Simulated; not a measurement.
# Debugging a many-body input for CsSnBr3 (Pm-3m)

Aim: the G0W0 gap of CsSnBr3 (Pm-3m). The first input has a fault.

Calculated with an electronic-structure code; G0W0 on PBE, plane waves, PAW.

### Step 1. Starting point

It takes space group Pm-3m (No. 221, cubic). The conventional cell has a = 5.796 Å, b = 5.796 Å, c = 5.796 Å, α = 90.00°, β = 90.00°, γ = 90.00°. Nearest to Cs lie 12 Br at 4.10 Å. Sn has 6 Br at 2.90 Å nearest. Nearest to Br lie 2 Sn at 2.90 Å and 4 Cs at 4.10 Å. Farther neighbours and most contacts between anions are not listed.

Geometry: measured lattice cell, ions relaxed with PBE; the structure entry is the Materials Project's. The runs that relaxed it are not among those shown. Spin-orbit coupling is left out unless a step names it. The default PAW set here is soft_2. Its files were made with PBE.

### Step 2. First try

Contents of input.yaml:

```yaml
crystal:
  lattice:
    - [5.7956, 0.0, 0.0]
    - [0.0, 5.7956, 0.0]
    - [0.0, 0.0, 5.7956]
  atoms:
    - { symbol: Cs, position: [0.0, 0.0, 0.0] }
    - { symbol: Sn, position: [0.5, 0.5, 0.5] }
    - { symbol: Br, position: [0.5, 0.0, 0.5] }
    - { symbol: Br, position: [0.5, 0.5, 0.0] }
    - { symbol: Br, position: [0.0, 0.5, 0.5] }
kpoints:
  mp_grid: { grid: [1, 1, 1] }
hamiltonian:
  xc: pbe
scf:
  occupations: { method: fixed }
gw:
  n_empty_bands: 316
  ecut_chi: 80
  qp_bands: [v2, c2]
  qp_kpoints: band_edges
  screening: { model: contour_deformation }
```

Run with:

```bash
$ dft run input.yaml --threads 3 --pin off --max-ram 92160MiB --backend cuda --events-out ev --progress --plain --runs-dir out --devices 1 --max-vram 13GiB
```

Numbers of over 12 decimals in the logs are rounded to 6 here.

What it wrote:

```text
GPUs: using 1 of 1 available (devices: 1).
Engine: dft, x86_64-unknown-linux-gnu
Pseudopotentials: kind: paw
Pseudopotential: Cs, paw, valence charge 9, recommended cutoff 420 eV (normal), Cs.paw
Pseudopotential: Sn, paw, valence charge 14, recommended cutoff 420 eV (normal), Sn.paw
Pseudopotential: Br, paw, valence charge 7, recommended cutoff 420 eV (normal), Br.paw
Functional definition: PBE
  parameter kappa = 0.804
  parameter beta = 0.066725
  exchange = pbe_x(kappa = kappa, mu = beta*pi^2/3)
  correlation = pbe_c(beta = beta)
device memory: the entry about to start is reckoned to put 0.7 GiB on a device that reports 38.6 GiB free (of which the cap on the GPU budget leaves the run 13.0 GiB)
GPU FFT provider: cuFFT
GPU libraries: cuBLAS 13.8.2, cuFFT 12.4.0, cuSOLVER 12.3.4
Crystal: 5 atoms, lattice volume = 194.668 Å³
Basis set: ecut = 420 eV, 3791 PW (Γ)
Bands: 27, of which v1, the nominal top of the filled ones, is band 22 counted from 1 (21 counted from 0)
Symmetry: 48 space group operations
Space group: Pm-3m (ITA 221), of the structure as read, at distance tolerance 5.8e-5 Å
k-points: 1
Non-local potential: Cs, projectors of the file, l = 0: 3, l = 1: 2, l = 2: 2, l = 3: 2
Non-local potential: Sn, projectors of the file, l = 0: 2, l = 1: 2, l = 2: 2, l = 3: 2
Non-local potential: Br, projectors of the file, l = 0: 2, l = 1: 2, l = 2: 2
PAW form: soft (Blöchl's): semilocal exchange-correlation on the pseudo side does not see the compensation charge
PAW one-centre angular grid: Cs, 194 points (default); XC on 64 Gauss nodes
PAW one-centre angular grid: Sn, 590 points (default); XC on 64 Gauss nodes
PAW one-centre angular grid: Br, 110 points (default); XC on 64 Gauss nodes
Initial density: superposition of atomic densities (neutral atoms: chi_scale 0, normalization atom), corrected by the library's trained network
Initial wavefunctions: pseudopotential atomic-orbital guess
GPU buffer pool allocated for 64000 grid points (all kernels)
GPU transforms: local potential and band sums: pruned to the plane-wave sphere, on 40×40×40
Functional: x = pbe(κ = 0.804, μ = 0.219515), c = pbe(β = 0.066725)
SCF iter   1: F=—  HF=-20053.780483 eV  |F-HF|=—  |Δ(HF+E_count)|=         —  Δρ=6.92e-3  dr2=9.49e-2  ethr=1.77e-3  ⟨swp⟩=6.0  Hψ=114  notcnv=0  defer=2
preconditioner: auto → Resta (q_TF=auto, 2.129 Å⁻¹)  ε∞=3.1  [insulator: Δε(μ)=5.154 eV  Ē_g=10.380 eV  n_scr=26 (ndim 8)  ℏωp=15.1 eV  f_vac=0.042  ε∞_Penn≈3.1]
SCF iter   2: F=—  HF=-20053.769120 eV  |F-HF|=—  |Δ(HF+E_count)|=   1.14e-2  Δρ=3.63e-3  dr2=3.56e-2  ethr=2.16e-4  ⟨swp⟩=2.0  Hψ=48  notcnv=0  defer=2
SCF iter   3: F=—  HF=-20053.761699 eV  |F-HF|=—  |Δ(HF+E_count)|=   7.42e-3  Δρ=4.42e-4  dr2=1.28e-3  ethr=8.08e-5  ⟨swp⟩=3.0  Hψ=42  notcnv=0  defer=2
SCF iter   4: F=—  HF=-20053.761242 eV  |F-HF|=—  |Δ(HF+E_count)|=   4.57e-4  Δρ=1.57e-4  dr2=6.62e-5  ethr=2.90e-6  ⟨swp⟩=3.0  Hψ=56  notcnv=0  defer=2
SCF iter   5: F=—  HF=-20053.761234 eV  |F-HF|=—  |Δ(HF+E_count)|=   8.49e-6  Δρ=3.67e-5  dr2=4.16e-6  ethr=1.51e-7  ⟨swp⟩=2.0  Hψ=50  notcnv=0  defer=2
SCF iter   6: F=—  HF=-20053.761235 eV  |F-HF|=—  |Δ(HF+E_count)|=   1.31e-6  Δρ=1.27e-5  dr2=2.90e-7  ethr=9.45e-9  ⟨swp⟩=2.0  Hψ=47  notcnv=0  defer=2
SCF iter   7: F=-20053.761235 eV  HF=-20053.761235 eV  |F-HF|=1.36e-8  |Δ(HF+E_count)|=   8.76e-9  Δρ=1.62e-6  dr2=4.56e-9  ethr=2.27e-10  ⟨swp⟩=11.0  Hψ=150  notcnv=0
SCF 1 converged in 7 iterations: F = -20053.761235 eV  dr2 = 4.56e-9
[...]
device memory: the entry about to start is reckoned to put 0.9 GiB on a device that reports 38.4 GiB free (of which the cap on the GPU budget leaves the run 13.0 GiB)
NSCF: frozen V_eff on 1 k-points
[...]
device memory: the entry about to start is reckoned to put 1.5 GiB on a device that reports 38.3 GiB free (of which the cap on the GPU budget leaves the run 13.0 GiB)
NSCF: frozen V_eff on 1 k-points
G₀W₀ screening: q 1/1
G₀W₀ self-energy: k 1/1
device memory: the entry about to start is reckoned to put 0.6 GiB on a device that reports 38.2 GiB free (of which the cap on the GPU budget leaves the run 13.0 GiB)
NSCF: frozen V_eff on 1 k-points
device memory: the entry about to start is reckoned to put 0.6 GiB on a device that reports 38.2 GiB free (of which the cap on the GPU budget leaves the run 13.0 GiB)
NSCF: frozen V_eff on 1 k-points
device memory: the entry about to start is reckoned to put 0.6 GiB on a device that reports 38.2 GiB free (of which the cap on the GPU budget leaves the run 13.0 GiB)
NSCF: frozen V_eff on 1 k-points
device memory: the entry about to start is reckoned to put 0.6 GiB on a device that reports 38.2 GiB free (of which the cap on the GPU budget leaves the run 13.0 GiB)
NSCF: frozen V_eff on 1 k-points
SCF converged after 7 iterations
Free energy (F): -20053.761235 eV
Harris-Foulkes:  -20053.761235 eV  (|F-HF|=1.36e-8)
Internal energy: -20053.761235 eV  (E = F + TS)
E sigma→0 (E₀):  -20053.761235 eV
Fermi energy:    1.977380 eV
--- Per-component energies (eV) ---
  E_band       = -275.985557
  E_kinetic    = 726.871184
  E_local      = -2519.532954  (includes V_loc(G=0)·N_el)
  E_nonlocal   = 208.183505
  E_hartree    = 1124.351633
  E_xc         = -1352.499433
  E_vxc        = -535.472364  (∫ρ·V_xc dr)
  E_paw        = -15939.213520  (= ΣΔE_a)
  E_vpaw       = -404.737216  (= ΣTr[D̂ρ^β])
  E_aug_tail   = -0.000002  (compensation charges beyond the density's cutoff)
  E_ewald      = -2301.921647
  E_smearing   = -0.000000  (= −TS)
  E_closure    = 0.000000  (closes the sum)
  Σ components = -20053.761235   (vs F -20053.761235, Δ=0.00e0)
--- Band table (eV) ---
  k-point 0: bands = [... 18 lower, 1.8275, 1.9774, 1.9774, 1.9774, 7.0079, 7.9506, 7.9506, 8.6727, ... 1 higher]
--- G₀W₀: contour deformation, 5 samples at zero and on the imaginary axis and 0 off it, 1 q-point, 316 empty bands' worth ---
  eigenvalues of the whole cell's RPA ε∞ on this k-mesh (on a slab, of 1 + 4πα/V) = 3.1344, 3.1344, 3.1344; static W/v taken at q = 0 is 0.319039
  gw.qp_kpoints: band_edges: 1 of 1 stored k-point solved, in 1 pass; an edge of the gap read off the rows below is read off those points alone
    ik  band        ε_KS         Σx   Σc(E_QP)       V_xc       Z   E_QP_lin       E_QP  E_QP is
     0    21      1.9774   -19.9237     2.9973   -15.5023  0.7769     0.5185     0.5533  root
     0    22      1.9774   -19.9237     2.9973   -15.5023  0.7769     0.5185     0.5533  root
     0    23      7.0079    -3.2255    -3.6875    -7.2477  0.8186     7.3442     7.3426  root
     0    24      7.9506    -3.0279    -3.6317    -7.0886  0.8186     8.3822     8.3796  root
```

Elapsed: 4.1 s, on 1 × NVIDIA H100 80GB HBM3 (shared by 6 runs) with 3 threads of AMD EPYC 7R13 (Zen 3), shared host; peak memory 1 GiB; 4.5 s of CPU time.

Reading the cycles: dr2 is the Hartree energy of the density residual (eV), the measure of convergence; HF is the Harris–Foulkes estimate of the energy, which meets the free energy F at convergence.

Q: What is the fault?

The run ended normally, though the input holds a fault or crude settings.

The fault: G0W0 on a mesh far too coarse. So few points can't sample the density or the screening, and the band edges may lie elsewhere in the zone.

It printed a gap of 6.79 eV, which is an artefact of the settings.

### Step 3. A better input

Now the one-shot GW correction: screening in the RPA, then the self-energy of the levels asked for.

input.yaml, as its differences from that of step 2:

```diff
@@ -12,3 +12,3 @@
 kpoints:
-  mp_grid: { grid: [1, 1, 1] }
+  mp_grid: { grid: [4, 4, 4] }
 hamiltonian:
@@ -18,4 +18,4 @@
 gw:
-  n_empty_bands: 316
-  ecut_chi: 80
+  n_empty_bands: 455
+  ecut_chi: 102
   qp_bands: [v2, c2]
```

What it wrote:

```text
GPUs: using 1 of 1 available (devices: 1).
[...]
GPU FFT provider: cuFFT
GPU libraries: cuBLAS 13.8.2, cuFFT 12.4.0, cuSOLVER 12.3.4
Crystal: 5 atoms, lattice volume = 194.668 Å³
Basis set: ecut = 420 eV, 3791 PW (Γ)
Bands: 27, of which v1, the nominal top of the filled ones, is band 22 counted from 1 (21 counted from 0)
[... 1 set-up line as in the run before ...]
[...]
k-points: 10 of 64
[...]
GPU buffer pool allocated for 64000 grid points (all kernels)
[...]
SCF iter   1: F=—  HF=-20050.650243 eV  |F-HF|=—  |Δ(HF+E_count)|=         —  Δρ=1.40e-3  dr2=8.48e-3  ethr=1.77e-3  ⟨swp⟩=5.0  Hψ=1190  notcnv=0  defer=25
[...]
SCF iter   6: F=-20050.647424 eV  HF=-20050.647424 eV  |F-HF|=7.51e-8  |Δ(HF+E_count)|=   7.20e-7  Δρ=4.92e-6  dr2=7.06e-8  ethr=2.27e-10  ⟨swp⟩=10.7  Hψ=1500  notcnv=0
SCF 1 converged in 6 iterations: F = -20050.647424 eV  dr2 = 7.06e-8
[...]
0    21      1.8455   -19.3107     2.7581   -15.5137  0.6828     0.9688     0.8066  root ?
     0    22      1.8455   -19.3107     2.7581   -15.5137  0.6828     0.9688     0.8066  root ?
     0    23      7.0005    -3.8367    -3.4590    -7.3908  0.7584     7.0964     7.0956  root
     0    24      7.9973    -3.4851    -3.4668    -7.1545  0.7571     8.2045     8.1999  root
     8    21      2.2144   -19.6018     2.7134   -15.8231  0.6879     1.3185     1.1491  root ?
     8    22      4.0552   -17.5716     0.7044   -16.5206  0.7118     3.6904     3.7086  root
     8    23      5.5521    -8.5143    -3.4492   -12.1430  0.7210     5.7350     5.7316  root
     8    24      5.5521    -8.5143    -3.4492   -12.1430  0.7210     5.7350     5.7316  root
     9    21      2.2209   -19.6219     2.7114   -15.8456  0.6880     1.3257     1.1560  root ?
     9    22      4.8930   -18.0466     0.3631   -17.3975  0.7172     4.5970     4.6069  root
     9    23      5.2701    -8.0590    -3.4140   -11.6373  0.7249     5.4371     5.4344  root
     9    24      5.2701    -8.0590    -3.4140   -11.6373  0.7249     5.4371     5.4344  root
[key lines of the parts left out:]
SCF converged after 6 iterations
Free energy (F): -20050.647424 eV
Fermi energy:    4.892954 eV
```

The job ended after 16 s (1 × NVIDIA H100 80GB HBM3 (shared by 6 runs) with 3 threads; peak memory 1.9 GiB; 19 s of CPU time).

Numbers from this step:

```yaml
bands_summed: 477
rpa_eps_infinity_on_this_mesh_eigenvalues: 45.45, 45.45, 45.45
plane_waves_in_the_screening_matrix: 461
q_points_in_the_mesh: 64
g0w0_gap_on_the_mesh: 0.8275 eV
k_of_the_valence_top: -0.5, -0.5, -0.5
k_of_the_conduction_bottom: -0.5, -0.5, -0.5
starting_gap_on_the_mesh: 0.3772 eV
z_at_the_valence_top: 0.7172
z_at_the_conduction_bottom: 0.7249
least_direct_g0w0_gap_on_the_computed_points: 0.8275 eV
```

The gap on the mesh goes from 0.38 eV to 0.83 eV, a correction of +0.45 eV. Between the two edge states, bare exchange in place of the xc potential would open the gap by 4.23 eV, and correlation takes back 3.78 eV.

### Step 4. Summary of results

| Quantity | Value |
| --- | --- |
| first try | converged after 4.1 s |
| better run | G0W0 gap on the mesh 0.83 eV (4×4×4 mesh, 455 empty bands, screening to 102 eV) |

**Reading.** The second run differs in: mesh, empty bands and screening cutoff (eV). Bands and cutoff are finite, so the gap is not at the basis limit. The miss can reach some tenths of an eV and take either sign; the mesh is an error of its own. The 4×4×4 mesh is coarse for this cell (its supercell is 23 Å along the shortest edge). The RPA ε∞ on it, from the PBE start, is 45.45; such meshes misread the long-range screening, most where the gap is narrow. This is the ideal cubic cell; many perovskites, halides above all, are cubic only on average, and local tilts or off-centring can widen the gap. The RPA ε∞ on this mesh reaches over 25; with a narrow direct gap a coarse mesh can overstate it, and the correction is then too small. The many-body steps are scalar-relativistic: spin-orbit coupling is not in them.

[Paths, hosts, dates, memory and timing lines, banners, echoed tables and standing remarks are left out of the program output.]

[Logs are printed without paths, hosts, clocks, repeated set-up lines and the standing remarks that a program may print on its own settings, such as how far it seeks lower states.]

[Runs of the session that timed out or met a known fault of the program may be left out.]

[Cells called generated may have been cut or substituted from an entry of the Crystallography Open Database or the Materials Project.]

[Hosts, paths, dates, database ids (printed as entryN), source tags and the programs' standing remarks are cut or masked in the printed files.]
